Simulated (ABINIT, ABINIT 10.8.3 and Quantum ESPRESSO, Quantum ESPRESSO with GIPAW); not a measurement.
**NMR shieldings of CaF2 (Fluorite) in space group Fm-3m by two methods**

Aim: the absolute shielding of each site of CaF2 (Fluorite) in space group Fm-3m by linear response (GIPAW) and by the converse method, at several levels, with their costs.

Main program and level: ABINIT 10.8.3 and Quantum ESPRESSO with GIPAW; DFT, plane-wave PAW; levels as the steps name them.

## 1. The starting structure

Symmetry: Fm-3m, No. 225, cubic system. Conventional cell: a = 5.462 Å, b = 5.462 Å, c = 5.462 Å, α = 90.00°, β = 90.00°, γ = 90.00°. Nearest to Ca lie 8 F at 2.37 Å. F has 4 Ca at 2.37 Å nearest. Farther neighbours and most contacts between anions are not listed.

## 2. GIPAW: ground state

The first road is linear response to a uniform field, which keeps the symmetry and yields every site at once.

A patched development version of Quantum ESPRESSO; PAW files made with ld1.x from the pslibrary 1.0.0 recipes.

Contents of scf.in:

```
&control
  calculation = 'scf'
  prefix = 'x'
  outdir = './tmp/'
  pseudo_dir = './'
/
&system
  ibrav = 0
  nat = 3
  ntyp = 2
  ecutwfc = 55
  ecutrho = 330
  nbnd = 14
/
&electrons
  conv_thr = 1.0d-10
  mixing_beta = 0.7
  electron_maxstep = 100
/
ATOMIC_SPECIES
  Ca 40.078 Ca.pbe-spn-kjpaw_psl.1.0.0-gipaw.UPF
  F 18.998 F.pbe-n-kjpaw_psl.1.0.0-gipaw.UPF
CELL_PARAMETERS angstrom
  0.00000000 2.73100000 2.73100000
  2.73100000 0.00000000 2.73100000
  2.73100000 2.73100000 0.00000000
ATOMIC_POSITIONS crystal
  Ca 0.00000000 0.00000000 0.00000000
  F 0.75000000 0.75000000 0.75000000
  F 0.25000000 0.25000000 0.25000000
K_POINTS automatic
  8 8 8 0 0 0
```

Started as:

```sh
$ mpirun -np 4 pw.x -nk 4 -in scf.in > scf.out
```

Numbers of over 12 decimals in the logs are rounded to 6 here.

The program printed:

```text
using ibrav=0 with symmetry is DISCOURAGED, use correct ibrav instead

     bravais-lattice index     =            0
     lattice parameter (alat)  =       7.2985  a.u.
     unit-cell volume          =     274.9107 (a.u.)^3
     number of atoms/cell      =            3
     number of atomic types    =            2
     number of electrons       =        24.00
     number of Kohn-Sham states=           14
     kinetic-energy cutoff     =      55.0000  Ry
     charge density cutoff     =     330.0000  Ry
     scf convergence threshold =      1.0E-10
     mixing beta               =       0.7000
     number of iterations used =            8  plain     mixing
     Exchange-correlation= SLA-PW-PBX-PBC
                           (   1   4   3   4   0   0   0)
[...]
Ca               10.00    40.07800     Ca( 1.00)
     F                 7.00    18.99800     F ( 1.00)

     48 Sym. Ops., with inversion, found
[...]
number of k points=    29
[...]
Dense  grid:    27725 G-vectors     FFT dimensions: (  45,  45,  45)

     Smooth grid:    15089 G-vectors     FFT dimensions: (  36,  36,  36)

     Check: negative core charge=   -0.000003

     Initial potential from superposition of free atoms

     starting charge      23.9951, renormalised to      24.0000
     Starting wfcs are   16 randomized atomic wfcs

     Self-consistent Calculation

     iteration #  1     ecut=    55.00 Ry     beta= 0.70
     Davidson diagonalization with overlap
     ethr =  1.00E-02,  avg # of iterations =  7.3

     total energy              =    -252.57045069 Ry
     estimated scf accuracy    <       0.40181604 Ry

     iteration #  2     ecut=    55.00 Ry     beta= 0.70
     Davidson diagonalization with overlap
     ethr =  1.67E-03,  avg # of iterations =  5.1

     total energy              =    -252.70931816 Ry
     estimated scf accuracy    <       0.45594400 Ry

     iteration #  3     ecut=    55.00 Ry     beta= 0.70
     Davidson diagonalization with overlap
     ethr =  1.67E-03,  avg # of iterations =  2.3

     total energy              =    -252.78123194 Ry
     estimated scf accuracy    <       0.01075060 Ry

[...]
c_bands: 1 eigenvalues not converged on the other pools
[...]
c_bands: 2 eigenvalues not converged on the other pools
[...]
c_bands:  1 eigenvalues not converged
     c_bands: 11 eigenvalues not converged on the other pools
[...]
c_bands:  1 eigenvalues not converged
     c_bands: 1 eigenvalues not converged on the other pools
[...]
c_bands: 1 eigenvalues not converged on the other pools
[...]
total energy              =    -252.79948546 Ry
[...]
iteration # 12     ecut=    55.00 Ry     beta= 0.70
     Davidson diagonalization with overlap
     ethr =  3.71E-12,  avg # of iterations =  4.8

     total energy              =    -252.79948546 Ry
     estimated scf accuracy    <          3.8E-10 Ry

     iteration # 13     ecut=    55.00 Ry     beta= 0.70
     Davidson diagonalization with overlap
     ethr =  1.57E-12,  avg # of iterations =  4.2

     The highest empty levels of an scf can be off by 1 eV or more

     End of self-consistent calculation
     [one-electron energies left out]

     highest occupied, lowest unoccupied level (ev):     3.3814   10.6704

!    total energy              =    -252.79948546 Ry
     total all-electron energy =     -1760.895942 Ry
     estimated scf accuracy    <          5.7E-13 Ry

     The total energy is the sum of the following terms:
     one-electron contribution =     -65.10341854 Ry
     hartree contribution      =      46.27279442 Ry
     xc contribution           =     -31.57422345 Ry
     ewald contribution        =    -120.05197736 Ry
     one-center paw contrib.   =     -82.34266054 Ry

     convergence has been achieved in  13 iterations
[...]
JOB DONE.
```

Wall time 11 s (4 MPI ranks of Arm Neoverse V1, shared host); peak memory 0.41 GiB; 44 s of CPU time.

## 3. GIPAW: response

Contents of nmr.in:

```
&inputgipaw
  job = 'nmr'
  prefix = 'x'
  tmp_dir = './tmp/'
  restart_mode = 'from_scratch'
  verbosity = 'low'
  q_gipaw = 0.01
  spline_ps = .true.
  conv_threshold = 1.0d-11
  use_nmr_macroscopic_shape = .false.
  pawproj(1) = .true.
  pawproj(2) = .true.
/
```

Started as:

```sh
$ mpirun -np 4 gipaw.x -in nmr.in > nmr.out
```

The program printed:

```text
[banner, memory and clock lines left out]
[a note of our patched build left out]

     Parallelizing q-star over 1 images

     IMPORTANT: XC functional enforced from input :
     Exchange-correlation= PBE
                           (   1   4   3   4   0   0   0)
     Any further DFT definition will be discarded
     Please, verify this is what you really want

     Check: negative core charge=   -0.000003
[...]
projs nearly linearly dependent: l=0  n1,n2= 1, 2  s=  0.99170024
[...]
alpha_pv=     72.0836 eV

     spline_ps is .false., expect some extrapolation errors

     q-space interpolation up to    66.00 Rydberg

     GIPAW job: nmr
     NMR macroscopic correction: no
[...]
Computing the magnetic susceptibility     isolve=0    ethr=  0.1000E-10
     Starting from scratch
     k-point #    1 of    29      pool #  1    cpu time:       0.6
[...]
c_bands:  1 eigenvalues not converged
     c_bands:  1 eigenvalues not converged
     c_bands:  1 eigenvalues not converged
[...]
End of magnetic susceptibility calculation

     f-sum rule (1st term):
           -21.8038         -0.0000         -0.0000
             0.0000        -21.8038          0.0000
            -0.0000         -0.0000        -21.8038

     f-sum rule (2nd term):
            -1.0132          0.0000         -0.0000
            -0.0000         -1.0132         -0.0000
            -0.0000         -0.0000         -1.0132

     f-sum rule (should be   -22.8126):
           -22.8170         -0.0000         -0.0000
             0.0000        -22.8170          0.0000
            -0.0000         -0.0000        -22.8170

[... susceptibilities left out ...]
     Contributions to the NMR chemical shifts: -------------------------------

     Macroscopic shape contribution in ppm:                    0.00
             0.0000          0.0000          0.0000
             0.0000          0.0000          0.0000
             0.0000          0.0000          0.0000

     Core contribution in ppm:

     Atom  1  Ca  pos: (  0.000000  0.000000  0.000000)  core sigma:        1265.05
     Atom  2  F   pos: (  1.060660  1.060660  1.060660)  core sigma:         306.42
     Atom  3  F   pos: (  0.353553  0.353553  0.353553)  core sigma:         306.42

     Bare contribution in ppm:

     Atom  1  Ca  pos: (  0.000000  0.000000  0.000000)  bare sigma:         108.30
[...]
Atom  2  F   pos: (  1.060660  1.060660  1.060660)  bare sigma:          74.28
[...]
Atom  3  F   pos: (  0.353553  0.353553  0.353553)  bare sigma:          74.28
[...]
Diamagnetic contribution in ppm:

     Atom  1  Ca  pos: (  0.000000  0.000000  0.000000)  dia sigma:          -4.21
[...]
Atom  2  F   pos: (  1.060660  1.060660  1.060660)  dia sigma:          43.21
[...]
Atom  3  F   pos: (  0.353553  0.353553  0.353553)  dia sigma:          43.21
[...]
Paramagnetic contribution in ppm:

     Atom  1  Ca  pos: (  0.000000  0.000000  0.000000)  para sigma:        -494.09
[...]
Atom  2  F   pos: (  1.060660  1.060660  1.060660)  para sigma:          98.92
[...]
Atom  3  F   pos: (  0.353553  0.353553  0.353553)  para sigma:          98.92
[...]
Paramagnetic US occ-occ contribution in ppm:

     Atom  1  Ca  pos: (  0.000000  0.000000  0.000000)  para_oo sigma:          -2.82
[...]
Atom  2  F   pos: (  1.060660  1.060660  1.060660)  para_oo sigma:           0.90
[...]
Atom  3  F   pos: (  0.353553  0.353553  0.353553)  para_oo sigma:           0.90
[...]
Paramagnetic US L_R Q_R contribution in ppm:

     Atom  1  Ca  pos: (  0.000000  0.000000  0.000000)  para_lq sigma:         264.94
[...]
Atom  2  F   pos: (  1.060660  1.060660  1.060660)  para_lq sigma:        -311.41
[...]
Atom  3  F   pos: (  0.353553  0.353553  0.353553)  para_lq sigma:        -311.41
[...]
Total NMR chemical shifts in ppm: ---------------------------------------
     (adopting the Simpson convention for anisotropy and asymmetry)-----------

     Atom  1  Ca  pos: (  0.000000  0.000000  0.000000)  Total sigma:        1137.17
[...]
Ca      1    anisotropy:     -0.00    eta:    0.0000
[...]
Atom  2  F   pos: (  1.060660  1.060660  1.060660)  Total sigma:         212.32
[...]
F       2    anisotropy:     -0.00    eta:    0.0000
[...]
Atom  3  F   pos: (  0.353553  0.353553  0.353553)  Total sigma:         212.32
[...]
```

Elapsed: 1.9 min, on 4 MPI ranks; peak memory 0.27 GiB.

[end of part 1 of 2]

[Banner, clock, file and dataset-listing lines were taken out of the logs.]

[Logs are printed without paths, hosts, clocks, repeated set-up lines and the standing remarks that a program may print on its own settings, such as how far it seeks lower states.]

[Hosts, paths, dates, database ids (printed as entryN), source tags and the programs' standing remarks are cut or masked in the printed files.]

[This study's Quantum ESPRESSO runs used a patched development version (8.0dev).]
